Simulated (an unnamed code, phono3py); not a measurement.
# CaF2 (Fluorite, Fm-3m): solver, mesh and scattering choices in phono3py, part 2 of 5

Aim: with force constants in hand, see how mesh, solver, isotopes and boundaries change the conductivity of CaF2 (Fluorite).

Experimental results on record:
- thermal conductivity 9.76 W/m/K near room temperature (given in “Predicting the lattice thermal conductivity of solids by solving the Boltzmann transport equation: AFLOW - AAPL an automated, accurate and efficient framework”, 2017, arXiv:1611.05481)

The unnamed code and phono3py 4.10.0; DFT r2SCAN, scalar-relativistic, plane waves, PAW; PAW set soft_1 (the session's first sound run).

So far, κ at 300 K (W/m/K): step 3 (relaxation-time solution) 11.6; step 5 (isotopes none) 11.7.

### Step 6. Another q-mesh, third order supercell 3×3×3, supercell 6×6×6

Level of this step: DFT r2SCAN, scalar-relativistic, plane waves, PAW; PAW set soft_1; phono3py on the unnamed code's force constants (phono3py).

The q-mesh of the transport sums changes, with the same scattering terms.

Contents of phono3py.yaml:

```yaml
phono3py:
  version: "4.10.0"
  frequency_unit_conversion_factor: 15.633302
  symmetry_tolerance: 1.00000e-05

physical_unit:
  atomic_mass: "AMU"
  length: "angstrom"

space_group:
  type: "Fm-3m"
  number: 225
  Hall_symbol: "-F 4 2 3"

primitive_matrix:
- [  1.000000000000000,  0.000000000000000,  0.000000000000000 ]
- [  0.000000000000000,  1.000000000000000,  0.000000000000000 ]
- [  0.000000000000000,  0.000000000000000,  1.000000000000000 ]

supercell_matrix:
- [   3,   0,   0 ]
- [   0,   3,   0 ]
- [   0,   0,   3 ]

# [primitive_cell block left out]
unit_cell:
  lattice:
  - [     0.000000000000000,     2.720237807300000,     2.720237807300000 ] # a
  - [     2.720237807300000,     0.000000000000000,     2.720237807300000 ] # b
  - [     2.720237807300000,     2.720237807300000,     0.000000000000000 ] # c
  points:
  - symbol: Ca # 1
    coordinates: [  0.000000000000000,  0.000000000000000,  0.000000000000000 ]
    mass: 40.078000
    reduced_to: 1
  - symbol: F # 2
    coordinates: [  0.250000000000000,  0.250000000000000,  0.250000000000000 ]
    mass: 18.998403
    reduced_to: 2
  - symbol: F # 3
    coordinates: [  0.750000000000000,  0.750000000000000,  0.750000000000000 ]
    mass: 18.998403
    reduced_to: 3

# [supercell block left out]
phonon_supercell_matrix:
- [   6,   0,   0 ]
- [   0,   6,   0 ]
- [   0,   0,   6 ]

# [phonon_primitive_cell block left out]
# [phonon_supercell block left out]
nac:
  born_effective_charge:
  - # 1 (Ca)
    - [  2.344239442536010,  0.000000000000000,  0.000000000000000 ]
    - [  0.000000000000000,  2.344239442536010,  0.000000000000000 ]
    - [  0.000000000000000,  0.000000000000000,  2.344239442536010 ]
  - # 2 (F)
    - [ -1.172119721268005,  0.000000000000000,  0.000000000000000 ]
    - [  0.000000000000000, -1.172119721268005,  0.000000000000000 ]
    - [  0.000000000000000,  0.000000000000000, -1.172119721268005 ]
  - # 3 (F)
    - [ -1.172119721268005,  0.000000000000000,  0.000000000000000 ]
    - [  0.000000000000000, -1.172119721268005,  0.000000000000000 ]
    - [  0.000000000000000,  0.000000000000000, -1.172119721268005 ]
  dielectric_constant:
    - [  2.190861167257625,  0.000000000000000,  0.000000000000000 ]
    - [  0.000000000000000,  2.190861167257625,  0.000000000000000 ]
    - [  0.000000000000000,  0.000000000000000,  2.190861167257626 ]
  unit_conversion_factor: 14.399645
```

The run is started by

```bash
$ phono3py phono3py.yaml --mesh 5 5 5 --br --isotope --ts 100 300 600
```

The log of the run:

```text
[banner, memory and clock lines left out]
Rust backend (phonors) using rayon (8 threads).
Running in phono3py.load mode.
Spglib version 2.8.0
----------------------------- General settings -----------------------------
Run mode: conductivity-RTA
HDF5 data compression filter: gzip
Crystal structure was read from "phono3py.yaml".
Supercell (dim): [3 3 3]
Phonon supercell (dim-fc2): [6 6 6]
Primitive matrix:
  [1. 0. 0.]
  [0. 1. 0.]
  [0. 0. 1.]
Spacegroup: Fm-3m (225)
Use -v option to watch primitive cell, unit cell, and supercell structures.
NAC parameters were read from "phono3py.yaml".
fc3 was read from "fc3.hdf5".
fc2 was read from "fc2.hdf5".
----------------------------- Force constants ------------------------------
Max drift of fc3: -0.00000600 (xyz) -0.00000600 (xyz) -0.00000600 (xyz)
Max drift of fc2: -0.00002600 (zz) -0.00002600 (zz)
--------------------------- Calculation settings ---------------------------
Non-analytical term correction (NAC): True
NAC unit conversion factor:  14.39964
BZ integration: Tetrahedron-method
Temperature:  100.0  300.0  600.0
Cutoff frequency: 0.01
Mesh sampling: [ 5 5 5 ]
Generating grid system ... [ 5 5 5 ]
fc3-r2q-transformation over three atoms: True
--------------------------- Phonon calculations ----------------------------
  PRB 50, 13035(R) (1994), PRB 55, 10355 (1997)
  G-cutoff distance: 1.21, Number of G-points: 307, Lambda: 0.19
Running harmonic phonon calculations...
-------------------- Lattice thermal conductivity (RTA) --------------------
Running heat capacity calculations...
Running velocity calculations...
Running isotope scattering calculations with tetrahedron method...
======================= Grid point 0 (1/10) =======================
q-point: ( 0.00  0.00  0.00)
Boundary mean free path (millimeter): 1000.000
Mass variance parameters: 2.98e-04 0.00e+00 0.00e+00
Number of triplets: 10
Frequency     group velocity (x, y, z)     |gv|
  -0.010   (   0.000    0.000    0.000)    0.000
  -0.010   (   0.000    0.000    0.000)    0.000
  -0.010   (   0.000    0.000    0.000)    0.000
   7.873   (   0.000    0.000    0.000)    0.000
   7.873   (   0.000    0.000    0.000)    0.000
   7.873   (   0.000    0.000    0.000)    0.000
   9.834   (   0.000    0.000    0.000)    0.000
   9.834   (   0.000    0.000    0.000)    0.000
   9.834   (   0.000    0.000    0.000)    0.000
======================= Grid point 1 (2/10) =======================
q-point: ( 0.20  0.00  0.00)
Boundary mean free path (millimeter): 1000.000
Mass variance parameters: 2.98e-04 0.00e+00 0.00e+00
Number of triplets: 19
Frequency     group velocity (x, y, z)     |gv|
   2.452   ( -19.975   19.975   19.975)   34.598
   2.452   ( -19.975   19.975   19.975)   34.598
   4.055   ( -34.981   34.981   34.981)   60.590
   7.945   (  -1.406    1.406    1.406)    2.434
   7.945   (  -1.406    1.406    1.406)    2.434
   9.565   (   4.739   -4.739   -4.739)    8.208
   9.565   (   4.739   -4.739   -4.739)    8.208
[...]
[7 grid points left out]
======================= Grid point 40 (10/10) =======================
q-point: ( 0.60  0.40  0.20)
Boundary mean free path (millimeter): 1000.000
Mass variance parameters: 2.98e-04 0.00e+00 0.00e+00
Number of triplets: 39
Frequency     group velocity (x, y, z)     |gv|
[...]
5.507   (   0.000    4.503   21.973)   22.429
   5.596   (  -0.000    8.286  -38.030)   38.922
   7.279   (  -0.000   23.169   -2.199)   23.273
   7.881   (   0.000   31.216   -4.253)   31.504
   8.319   (   0.000  -11.709    2.647)   12.004
   8.933   (  -0.000  -31.204    2.350)   31.293
  10.486   (  -0.000    5.437    4.646)    7.151
  11.567   (   0.000  -14.500   -6.875)   16.047
=================== End of collection of collisions ===================
----------- Thermal conductivity (W/m-k) with tetrahedron method -----------
#  T(K)        xx         yy         zz         yz         xz         xy
  100.0      30.487     30.487     30.487     -0.000     -0.000      0.000
  300.0       8.950      8.950      8.950     -0.000     -0.000      0.000
  600.0       4.468      4.468      4.468     -0.000     -0.000      0.000

Thermal conductivity related properties were written into
"kappa-m555.hdf5".
Summary of calculation was written in "phono3py.yaml".
```

Elapsed: 3.7 s, on 8 threads of Arm Neoverse V2, shared host; peak memory 0.17 GiB.

This step gave:

```yaml
kappa_at_300_k: 8.95 W/m/K
kappa_xx_yy_zz_at_300_k: 8.95, 8.95, 8.95 W/m/K
```

W/m/K. Kappa, by row:

```
T (K)     xx     yy     zz  yz  xz  xy
  100  30.49  30.49  30.49   0   0   0
  300   8.95   8.95   8.95   0   0   0
  600  4.468  4.468  4.468   0   0   0
```

This mesh is too coarse for the transport sums: κ at 300 K comes out at 8.95 against 11.6 W/(m K) in the base run.

### Step 7. Another q-mesh, third order supercell 3×3×3, supercell 6×6×6 (run 2)

The q-mesh of the transport sums changes, with the same scattering terms.

phono3py.yaml is that of step 6.

The run is started by

```bash
$ phono3py phono3py.yaml --mesh 7 7 7 --br --isotope --ts 100 300 600
```

The log of the run:

```text
[banner, memory and clock lines left out]
Rust backend (phonors) using rayon (8 threads).
Running in phono3py.load mode.
Spglib version 2.8.0
----------------------------- General settings -----------------------------
Run mode: conductivity-RTA
HDF5 data compression filter: gzip
Crystal structure was read from "phono3py.yaml".
Supercell (dim): [3 3 3]
Phonon supercell (dim-fc2): [6 6 6]
Primitive matrix:
  [1. 0. 0.]
  [0. 1. 0.]
  [0. 0. 1.]
Spacegroup: Fm-3m (225)
Use -v option to watch primitive cell, unit cell, and supercell structures.
[...]
10.523   (   6.404    7.412   -0.000)    9.795
  11.379   (   2.124   -4.113    0.000)    4.629
=================== End of collection of collisions ===================
----------- Thermal conductivity (W/m-k) with tetrahedron method -----------
#  T(K)        xx         yy         zz         yz         xz         xy
  100.0      36.401     36.401     36.401     -0.000     -0.000      0.000
  300.0      10.306     10.306     10.306     -0.000     -0.000      0.000
  600.0       5.134      5.134      5.134     -0.000     -0.000      0.000

Thermal conductivity related properties were written into
"kappa-m777.hdf5".
Summary of calculation was written in "phono3py.yaml".
```

It took 4 s on 8 threads; peak memory 0.17 GiB; 5.8 s of CPU time.

κ at 300 K goes from 11.6 in the base run to 10.3 W/(m K).

### Step 8. Another q-mesh, third order supercell 3×3×3, supercell 6×6×6 (run 3)

The q-mesh of the transport sums changes, with the same scattering terms.

phono3py.yaml is that of step 7.

The run is started by

```bash
$ phono3py phono3py.yaml --mesh 11 11 11 --br --isotope --ts 100 300 600
```

The log of the run:

```text
[banner, memory and clock lines left out]
Rust backend (phonors) using rayon (8 threads).
Running in phono3py.load mode.
Spglib version 2.8.0
----------------------------- General settings -----------------------------
Run mode: conductivity-RTA
HDF5 data compression filter: gzip
Crystal structure was read from "phono3py.yaml".
Supercell (dim): [3 3 3]
Phonon supercell (dim-fc2): [6 6 6]
Primitive matrix:
  [1. 0. 0.]
  [0. 1. 0.]
  [0. 0. 1.]
Spacegroup: Fm-3m (225)
Use -v option to watch primitive cell, unit cell, and supercell structures.
[...]
10.600   (   3.889    4.627   -0.000)    6.044
  11.377   (   1.174   -3.131    0.000)    3.344
=================== End of collection of collisions ===================
----------- Thermal conductivity (W/m-k) with tetrahedron method -----------
#  T(K)        xx         yy         zz         yz         xz         xy
  100.0      40.024     40.024     40.024     -0.000     -0.000      0.000
  300.0      10.887     10.887     10.887     -0.000     -0.000      0.000
  600.0       5.413      5.413      5.413     -0.000     -0.000      0.000

Thermal conductivity related properties were written into
"kappa-m111111.hdf5".
Summary of calculation was written in "phono3py.yaml".
```

Run time: 7.1 s. Hardware: 8 threads; peak memory 0.17 GiB; 29 s of CPU time.

κ at 300 K goes from 11.6 in the base run to 10.9 W/(m K).

### Step 9. Another q-mesh, third order supercell 3×3×3, supercell 6×6×6 (run 4)

The q-mesh of the transport sums changes, with the same scattering terms.

phono3py.yaml is that of step 8.

The run is started by

```bash
$ phono3py phono3py.yaml --mesh 13 13 13 --br --isotope --ts 100 300 600
```

The log of the run:

```text
[banner, memory and clock lines left out]
Rust backend (phonors) using rayon (8 threads).
Running in phono3py.load mode.
Spglib version 2.8.0
----------------------------- General settings -----------------------------
Run mode: conductivity-RTA
HDF5 data compression filter: gzip
Crystal structure was read from "phono3py.yaml".
Supercell (dim): [3 3 3]
Phonon supercell (dim-fc2): [6 6 6]
Primitive matrix:
  [1. 0. 0.]
  [0. 1. 0.]
  [0. 0. 1.]
Spacegroup: Fm-3m (225)
Use -v option to watch primitive cell, unit cell, and supercell structures.
[...]
10.621   (  -0.000    3.063    2.421)    3.905
  11.388   (   0.000   -4.375   -0.674)    4.426
=================== End of collection of collisions ===================
----------- Thermal conductivity (W/m-k) with tetrahedron method -----------
#  T(K)        xx         yy         zz         yz         xz         xy
  100.0      41.274     41.274     41.274     -0.000      0.000      0.000
  300.0      11.157     11.157     11.157     -0.000      0.000      0.000
  600.0       5.544      5.544      5.544     -0.000      0.000      0.000

Thermal conductivity related properties were written into
"kappa-m131313.hdf5".
Summary of calculation was written in "phono3py.yaml".
```

It took 12 s on 8 threads; peak memory 0.17 GiB; 70 s of CPU time.

κ at 300 K goes from 11.6 in the base run to 11.2 W/(m K).

### Step 10. Another q-mesh, third order supercell 3×3×3, supercell 6×6×6 (run 5)

The q-mesh of the transport sums changes, with the same scattering terms.

phono3py.yaml is that of step 9.

The run is started by

```bash
$ phono3py phono3py.yaml --mesh 23 23 23 --br --isotope --ts 100 300 600
```

The log of the run:

```text
[banner, memory and clock lines left out]
Rust backend (phonors) using rayon (8 threads).
Running in phono3py.load mode.
Spglib version 2.8.0
----------------------------- General settings -----------------------------
Run mode: conductivity-RTA
HDF5 data compression filter: gzip
Crystal structure was read from "phono3py.yaml".
Supercell (dim): [3 3 3]
Phonon supercell (dim-fc2): [6 6 6]
Primitive matrix:
  [1. 0. 0.]
  [0. 1. 0.]
  [0. 0. 1.]
Spacegroup: Fm-3m (225)
Use -v option to watch primitive cell, unit cell, and supercell structures.
[...]
10.639   (   1.735    2.126   -0.000)    2.744
  11.373   (   0.411   -1.737    0.000)    1.784
=================== End of collection of collisions ===================
----------- Thermal conductivity (W/m-k) with tetrahedron method -----------
#  T(K)        xx         yy         zz         yz         xz         xy
  100.0      44.723     44.723     44.723     -0.000     -0.000      0.000
  300.0      11.731     11.731     11.731     -0.000     -0.000      0.000
  600.0       5.816      5.816      5.816     -0.000     -0.000      0.000

Thermal conductivity related properties were written into
"kappa-m232323.hdf5".
Summary of calculation was written in "phono3py.yaml".
```

Wall time 6.4 min (8 threads); peak memory 0.2 GiB; 33 min of CPU time.

W/m/K. Kappa, by row:

```
T (K)     xx     yy     zz  yz  xz  xy
  100  44.72  44.72  44.72   0   0   0
  300  11.73  11.73  11.73   0   0   0
  600  5.816  5.816  5.816   0   0   0
```

κ at 300 K goes from 11.6 in the base run to 11.7 W/(m K).

### Step 11. Mesh convergence

This step: DFT r2SCAN, scalar-relativistic, plane waves, PAW; PAW set soft_1 (phono3py 4.10.0).

Series, by row:

| mesh points along each axis | kappa at 100 K (W/m/K) | kappa at 300 K (W/m/K) | kappa at 600 K (W/m/K) | seconds |
| --- | --- | --- | --- | --- |
| 5 | 30.49 | 8.95 | 4.468 | 3.7 |
| 7 | 36.4 | 10.31 | 5.134 | 3.95 |
| 11 | 40.02 | 10.89 | 5.413 | 7.08 |
| 13 | 41.27 | 11.16 | 5.544 | 12.45 |
| 19 | 43.83 | 11.56 | 5.735 | 81.57 |
| 23 | 44.72 | 11.73 | 5.816 | 383.5 |

### Step 12. Boundary scattering, third order supercell 3×3×3, supercell 6×6×6

A boundary term v/L is added to each rate, a simple model of grains or a thin sample.

This step: DFT r2SCAN, scalar-relativistic, plane waves, PAW; PAW set soft_1; phono3py on the unnamed code's force constants (phono3py 4.10.0).

phono3py.yaml is that of step 10.

The run is started by

```bash
$ phono3py phono3py.yaml --mesh 19 19 19 --br --isotope --boundary-mfp 1 --ts 100 150 200 300 400 500 600 800
```

The log of the run:

```text
[banner, memory and clock lines left out]
Rust backend (phonors) using rayon (8 threads).
Running in phono3py.load mode.
Spglib version 2.8.0
----------------------------- General settings -----------------------------
Run mode: conductivity-RTA
HDF5 data compression filter: gzip
Crystal structure was read from "phono3py.yaml".
Supercell (dim): [3 3 3]
Phonon supercell (dim-fc2): [6 6 6]
Primitive matrix:
  [1. 0. 0.]
  [0. 1. 0.]
  [0. 0. 1.]
Spacegroup: Fm-3m (225)
Use -v option to watch primitive cell, unit cell, and supercell structures.
NAC parameters were read from "phono3py.yaml".
fc3 was read from "fc3.hdf5".
fc2 was read from "fc2.hdf5".
----------------------------- Force constants ------------------------------
Max drift of fc3: -0.00000600 (xyz) -0.00000600 (xyz) -0.00000600 (xyz)
Max drift of fc2: -0.00002600 (zz) -0.00002600 (zz)
--------------------------- Calculation settings ---------------------------
Non-analytical term correction (NAC): True
NAC unit conversion factor:  14.39964
BZ integration: Tetrahedron-method
Temperature:  100.0  150.0  200.0  300.0  400.0 ... 800.0
Cutoff frequency: 0.01
Mesh sampling: [ 19 19 19 ]
Generating grid system ... [ 19 19 19 ]
fc3-r2q-transformation over three atoms: True
--------------------------- Phonon calculations ----------------------------
  PRB 50, 13035(R) (1994), PRB 55, 10355 (1997)
  G-cutoff distance: 1.21, Number of G-points: 307, Lambda: 0.19
Running harmonic phonon calculations...
-------------------- Lattice thermal conductivity (RTA) --------------------
Running heat capacity calculations...
Running velocity calculations...
Running isotope scattering calculations with tetrahedron method...
======================= Grid point 0 (1/220) =======================
q-point: ( 0.00  0.00  0.00)
Boundary mean free path (micrometer): 1.00000
Mass variance parameters: 2.98e-04 0.00e+00 0.00e+00
Number of triplets: 220
Frequency     group velocity (x, y, z)     |gv|
  -0.010   (   0.000    0.000    0.000)    0.000
  -0.010   (   0.000    0.000    0.000)    0.000
  -0.010   (   0.000    0.000    0.000)    0.000
   7.873   (   0.000    0.000    0.000)    0.000
   7.873   (   0.000    0.000    0.000)    0.000
   7.873   (   0.000    0.000    0.000)    0.000
   9.834   (   0.000    0.000    0.000)    0.000
   9.834   (   0.000    0.000    0.000)    0.000
   9.834   (   0.000    0.000    0.000)    0.000
======================= Grid point 1 (2/220) =======================
q-point: ( 0.05  0.00  0.00)
Boundary mean free path (micrometer): 1.00000
Mass variance parameters: 2.98e-04 0.00e+00 0.00e+00
Number of triplets: 670
Frequency     group velocity (x, y, z)     |gv|
   0.675   ( -23.115   23.115   23.115)   40.037
   0.675   ( -23.115   23.115   23.115)   40.037
   1.090   ( -37.459   37.459   37.459)   64.881
   7.877   (  -0.266    0.266    0.266)    0.461
   7.877   (  -0.266    0.266    0.266)    0.461
   9.816   (   1.259   -1.259   -1.259)    2.181
   9.816   (   1.259   -1.259   -1.259)    2.181
[...]
[217 grid points left out]
======================= Grid point 1647 (220/220) =======================
q-point: (-0.26  0.47  0.21)
Boundary mean free path (micrometer): 1.00000
Mass variance parameters: 2.98e-04 0.00e+00 0.00e+00
Number of triplets: 1810
Frequency     group velocity (x, y, z)     |gv|
[...]
5.137   (  -8.952   -6.265    0.000)   10.927
   5.987   (   9.090    0.703   -0.000)    9.117
   7.687   (  -6.575   29.410   -0.000)   30.136
   7.883   (   1.026  -11.091    0.000)   11.138
   8.262   (   1.518   16.963   -0.000)   17.031
   8.552   (  -1.793  -33.168    0.000)   33.217
  10.634   (   2.132    2.598   -0.000)    3.361
  11.374   (   0.540   -2.044    0.000)    2.114
=================== End of collection of collisions ===================
----------- Thermal conductivity (W/m-k) with tetrahedron method -----------
#  T(K)        xx         yy         zz         yz         xz         xy
  100.0      34.644     34.644     34.644     -0.000     -0.000      0.000
  150.0      22.309     22.309     22.309     -0.000     -0.000      0.000
  200.0      16.646     16.646     16.646     -0.000     -0.000      0.000
  300.0      11.144     11.144     11.144     -0.000     -0.000      0.000
  400.0       8.400      8.400      8.400     -0.000     -0.000      0.000
  500.0       6.745      6.745      6.745     -0.000     -0.000      0.000
  600.0       5.637      5.637      5.637     -0.000     -0.000      0.000
  800.0       4.244      4.244      4.244     -0.000     -0.000      0.000

Thermal conductivity related properties were written into
"kappa-m191919.hdf5".
Summary of calculation was written in "phono3py.yaml".
```

Elapsed: 2.2 min, on 8 threads; peak memory 0.16 GiB; 11 min of CPU time.

This step gave:

```
κ at 300 K            : 11.14 W/m/K
κ xx, yy, zz at 300 K : 11.14, 11.14, 11.14 W/m/K
```

W/m/K. Kappa, by row:

| T (K) | xx | yy | zz | yz | xz | xy |
| --- | --- | --- | --- | --- | --- | --- |
| 100 | 34.64 | 34.64 | 34.64 | 0 | 0 | 0 |
| 150 | 22.31 | 22.31 | 22.31 | 0 | 0 | 0 |
| 200 | 16.65 | 16.65 | 16.65 | 0 | 0 | 0 |
| 300 | 11.14 | 11.14 | 11.14 | 0 | 0 | 0 |
| 400 | 8.4 | 8.4 | 8.4 | 0 | 0 | 0 |
| 500 | 6.745 | 6.745 | 6.745 | 0 | 0 | 0 |
| 600 | 5.637 | 5.637 | 5.637 | 0 | 0 | 0 |
| 800 | 4.244 | 4.244 | 4.244 | 0 | 0 | 0 |

κ at 300 K goes from 11.6 in the base run to 11.1 W/(m K).

(Part 2 of 5 ends here.)

[Logs are printed without paths, hosts, clocks, repeated set-up lines and the standing remarks that a program may print on its own settings, such as how far it seeks lower states.]

[Hosts, paths, dates, database ids (printed as entryN), source tags and the programs' standing remarks are cut or masked in the printed files.]

[A step with changed settings may run another functional than the one named; its input shows which.]
